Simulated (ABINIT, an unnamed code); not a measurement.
# Quasiparticle gap of SnS2 (Berndtite-2T) in ABINIT, part 3 of 3

How does a plane-wave GW calculation on SnS2 (Berndtite-2T) run from the first input to the gap?

ABINIT 10.8.3; PBE and many-body steps on it, plane waves. Known limits of the many-body steps: not at the basis limit; no spin-orbit coupling; coarse k mesh.

So far. Step 4 (Empty states on the mesh, 3×3×4 mesh, 457 bands): On this mesh the gap is 1.733 eV. The earlier step found 1.461 eV, so this mesh misses an edge. Step 5 (Screening, 3×3×4 mesh, 449 bands, screening to 272.1 eV): Local fields lower ε∞ by 14 %. On a Γ-centred mesh this coarse the value itself is usually too large, while a short band sum pulls it down.

The database entry behind the starting cell differs from later determinations by our own check (c about 0.5 % short), so it need not match the best structure at ambient conditions.

## 6. Self-energy, 3×3×4 mesh, 449 bands, screening to 272.1 eV

The self-energy is evaluated for the states that the input lists, and the levels follow from it, in one-shot runs by the linearised quasiparticle equation.

This step: G0W0 on PBE, plane waves, norm-conserving pseudopotentials.

The input, run.abi:

```
acell 3*1.0 Angstrom
rprim 
  3.639000000016 -0.000000000004 0.000000000000
  -1.819500000005 3.151466444388 0.000000000000
  0.000000000000 0.000000000000 5.868000000000
ntypat 2
znucl 50 16
natom 3
typat 1 2 2
xred 
  0.000000000000 0.000000000000 0.000000000000
  0.333333333333 0.666666666667 0.250000000000
  0.666666666667 0.333333333333 0.750000000000
pp_dirpath "pseudos"
pseudos "Sn.upf, S.upf"
ecut 38
ngkpt 3 3 4
nshiftk 1
shiftk 0 0 0
kptopt 1
chksymbreak 0
istwfk *1
occopt 1
irdwfk 1
optdriver 4
nband 449
gwcalctyp 0
ecutsigx 38
symsigma 1
nkptgw 2
kptgw 
  0.0000000000 0.0000000000 0.0000000000
  -0.3333333333 0.0000000000 0.2500000000
bdgw 
  15 19
  16 19
ecuteps 10
irdscr 1
ppmodel 1
indata_prefix "in"
outdata_prefix "out"
tmpdata_prefix "tmp"
```

The run is started by

```bash
$ OMP_NUM_THREADS=1 mpirun -n 8 abinit run.abi > log
```

Numbers of over 12 decimals in the logs are rounded to 6 here.

The program printed:

```text
.Version 10.8.3 of ABINIT. v10.8.2 released Aug 2026.

 Symmetries : space group P-3 m 1 (#164); Bravais hP (primitive hexag.)
[... echo of the input left out ...]
== DATASET  1 ==================================================================
-   mpi_nproc: 8, omp_nthreads: 1 (-1 if OMP is not activated)

--- !DatasetInfo
iteration_state: {dtset: 1, }
dimensions: {natom: 3, nkpt: 10, mband: 449, nsppol: 1, nspinor: 1, nspden: 1, mpw: 5155, }
cutoff_energies: {ecut:  38.0, pawecutdg:  -1.0, }
electrons: {nelect:   3.40000000E+01, charge:   0.00000000E+00, occopt:   1.00000000E+00, tsmear:   1.00000000E-02, }

 SIGMA: Calculation of the GW corrections

 Based on a program developped by R.W. Godby, V. Olevano, G. Onida, and L. Reining.
 Incorporated in ABINIT by V. Olevano, G.-M. Rignanese, and M. Torrent.
.Using double precision arithmetic ; gwpc =  8

[... cell and pseudopotentials left out ...]
--------------------------------------------------------------------------------

 ==== K-mesh for the wavefunctions ====
 Number of points in the irreducible wedge :    10
[... list of points left out ...]
 Together with 12 symmetry operations and time-reversal symmetry
 yields    36 points in the full Brillouin Zone.

 ==== Q-mesh for screening function ====
 Number of points in the irreducible wedge :    10
[... list of points left out ...]
 Together with 12 symmetry operations and time-reversal symmetry
 yields    36 points in the full Brillouin Zone.

 vcoul_init : cutoff-mode = AUXILIARY_FUNCTION
 q-points for optical limit:   1
     1)      0.000010    0.000020    0.000030
 setmesh: FFT mesh size selected  =    36x   36x   64
          total number of points  =        82944

 Number of electrons calculated from density =   34.0000; Expected =   34.0000
 average of density, n =  0.074868
 r_s =    1.4719
 omega_plasma =   26.3939 [eV]

 === KS Band Gaps ===
  >>>> For spin  1
   Minimum direct gap =   1.9668 [eV], located at k-point      :   0.0000  0.0000  0.0000
   Fundamental gap    =   1.7326 [eV], Top of valence bands at :   0.0000  0.0000  0.0000
                                       Bottom of conduction at :  -0.3333  0.0000  0.2500
 SIGMA fundamental parameters:
 PLASMON POLE MODEL  1
 number of plane-waves for SigmaX                 5155
 number of plane-waves for SigmaC and W            687
 number of plane-waves for wavefunctions          5155
 number of bands                                   449
 number of independent spin polarizations            1
 number of spinorial components                      1
 number of k-points in IBZ                          10
 number of q-points in IBZ                          10
 number of symmetry operations                      12
 number of k-points in BZ                           36
 number of q-points in BZ                           36
 number of frequencies for dSigma/dE                 9
 frequency step for dSigma/dE [eV]                0.25
 number of omega for Sigma on real axis              0
 max omega for Sigma on real axis  [eV]           0.00
 zcut for avoiding poles [eV]                     0.10

 EPSILON^-1 parameters (SCR file):
 dimension of the eps^-1 matrix on file            687
 dimension of the eps^-1 matrix used               687
 number of plane-waves for wavefunctions          5155
 number of bands                                   449
 number of q-points in IBZ                          10
 number of frequencies                               2
 number of real frequencies                          1
 number of imag frequencies                          1

 matrix elements of self-energy operator (all in [eV])

 Perturbative Calculation

--- !SelfEnergy_ee
iteration_state: {dtset: 1, }
kpoint     : [   0.000,    0.000,    0.000, ]
spin       : 1
KS_gap     :    1.967
QP_gap     :    2.995
Delta_QP_KS:    1.028
data: !SigmaeeData |
     Band     E0 <VxcDFT>   SigX SigC(E0)      Z dSigC/dE  Sig(E)    E-E0       E
       15   4.476 -13.684 -16.146   1.542   0.775  -0.290 -14.397  -0.713   3.763
       16   4.476 -13.684 -16.146   1.542   0.775  -0.290 -14.397  -0.713   3.763
       17   4.862 -13.525 -15.648   1.187   0.779  -0.283 -14.254  -0.729   4.132
       18   6.828 -13.105  -9.127  -3.606   0.803  -0.245 -12.806   0.299   7.128
       19   8.516 -10.945  -6.271  -4.278   0.814  -0.229 -10.623   0.322   8.838

--- !SelfEnergy_ee
iteration_state: {dtset: 1, }
kpoint     : [  -0.333,    0.000,    0.250, ]
spin       : 1
KS_gap     :    2.150
QP_gap     :    3.188
Delta_QP_KS:    1.038
data: !SigmaeeData |
     Band     E0 <VxcDFT>   SigX SigC(E0)      Z dSigC/dE  Sig(E)    E-E0       E
       16   4.028 -13.011 -15.554   1.559   0.779  -0.284 -13.778  -0.767   3.261
       17   4.444 -13.515 -15.948   1.497   0.776  -0.289 -14.241  -0.727   3.717
       18   6.594 -12.705  -8.907  -3.410   0.802  -0.247 -12.394   0.311   6.905
       19   9.768 -11.195  -6.414  -4.387   0.809  -0.236 -10.877   0.319  10.087

== END DATASET(S) ==============================================================
================================================================================

 -outvars: echo values of variables after computation  --------
           etotal      0.0000000000E+00
            nband         449
             nkpt          10
          spgroup         164
 [... the other variables as echoed above ...]

 Calculation completed.
```

This step gave:

```
G0W0 gap on the points computed              : 2.773 eV
starting gap on the mesh                     : 1.733 eV
k of the valence top                         : 0, 0, 0
k of the conduction bottom                   : -0.3333, 0, 0.25
Z at the valence top                         : 0.779
Z at the conduction bottom                   : 0.802
least direct G0W0 gap on the computed points : 2.996 eV
```

The gap on the mesh goes from 1.73 eV to 2.77 eV, a correction of +1.04 eV. The start differs from the 1.46 eV found before because the two sample other k points.

Limits: finite bands, cutoff and mesh; no spin-orbit coupling; coarse k mesh. v1 is the top filled band, c1 the lowest empty one. The levels before and after the correction (eV, zero at the valence-band top of each column):

|  | conduction bottom | valence top |
| --- | --- | --- |
| Kohn-Sham | 1.73 | 0.00 |
| G0W0 | 2.77 | 0.00 |

|  | level | energy (eV) |
| --- | --- | --- |
| Kohn-Sham | Γ v3-v2 | -0.386 |
| Kohn-Sham | Γ v1 | 0.000 |
| Kohn-Sham | Γ c1 | 1.967 |
| Kohn-Sham | Γ c2 | 3.654 |
| Kohn-Sham | (-0.333 0 0.25) v2 | -0.834 |
| Kohn-Sham | (-0.333 0 0.25) v1 | -0.418 |
| Kohn-Sham | (-0.333 0 0.25) c1 | 1.733 |
| Kohn-Sham | (-0.333 0 0.25) c2 | 4.907 |
| G0W0 | Γ v3-v2 | -0.369 |
| G0W0 | Γ v1 | 0.000 |
| G0W0 | Γ c1 | 2.996 |
| G0W0 | Γ c2 | 4.706 |
| G0W0 | (-0.333 0 0.25) v2 | -0.871 |
| G0W0 | (-0.333 0 0.25) v1 | -0.415 |
| G0W0 | (-0.333 0 0.25) c1 | 2.773 |
| G0W0 | (-0.333 0 0.25) c2 | 5.955 |

## 8. Results

| Property | Result |
| --- | --- |
| PBE gap | 1.42 eV, indirect |
| G0W0 gap on the mesh | 2.77 eV |
| G0W0 gap over the zone (rigid shift) | 2.46 eV |
| GW settings | 3×3×4 mesh, 449 bands, screening to 272.1 eV, Godby-Needs plasmon pole |
| known limits | not at the basis limit; no spin-orbit coupling; coarse k mesh |

**Reading.** G0W0 moves the gap on the mesh from 1.73 eV to 2.77 eV (+1.04 eV), with Z of 0.78 and 0.80 at the edges. The mesh misses the band edges by 0.31 eV in all; a rigid shift gives 2.46 eV for the zone. Local fields lower the RPA ε∞ on this mesh from 12.63 to 10.85; a Γ-centred mesh this coarse tends to raise both, most where the direct gap is narrow, while a short band sum lowers them. Only 2 of the mesh's irreducible points were corrected, so a valley elsewhere could overtake. The dearest step here is «screening». Bands and cutoff are finite, so the gap is not at the basis limit. The miss can reach some tenths of an eV and take either sign; the mesh is an error of its own. In the G0W0 run levels were corrected at 2 k points alone, so a gap called «on the mesh» is the least over those, and an edge elsewhere would be missed. A denser mesh or path gives a starting gap of 1.42 eV: the GW mesh misses a band edge, so its gaps are not the fundamental one. The 3×3×4 mesh is coarse for this cell, which bears on the long-range parts of exchange and screening. The many-body steps are scalar-relativistic: spin-orbit coupling is not in them.

[Paths, hosts, dates, memory and timing lines, banners, echoed tables and standing remarks are left out of the program output.]

[Logs are printed without paths, hosts, clocks, repeated set-up lines and the standing remarks that a program may print on its own settings, such as how far it seeks lower states.]

[Runs of the session that timed out or met a known fault of the program may be left out.]

[Hosts, paths, dates, database ids (printed as entryN), source tags and the programs' standing remarks are cut or masked in the printed files.]

[G0W0 gaps are taken among the corrected bands and points alone; a level outside them can change the order at an edge.]

[Where the unnamed code stands beside ABINIT at settings called matched, ABINIT's density can come from a denser mesh and the files from another edition; pairs whose starting gaps differed by over 0.03 eV were left out, so agreement reads better than it is.]
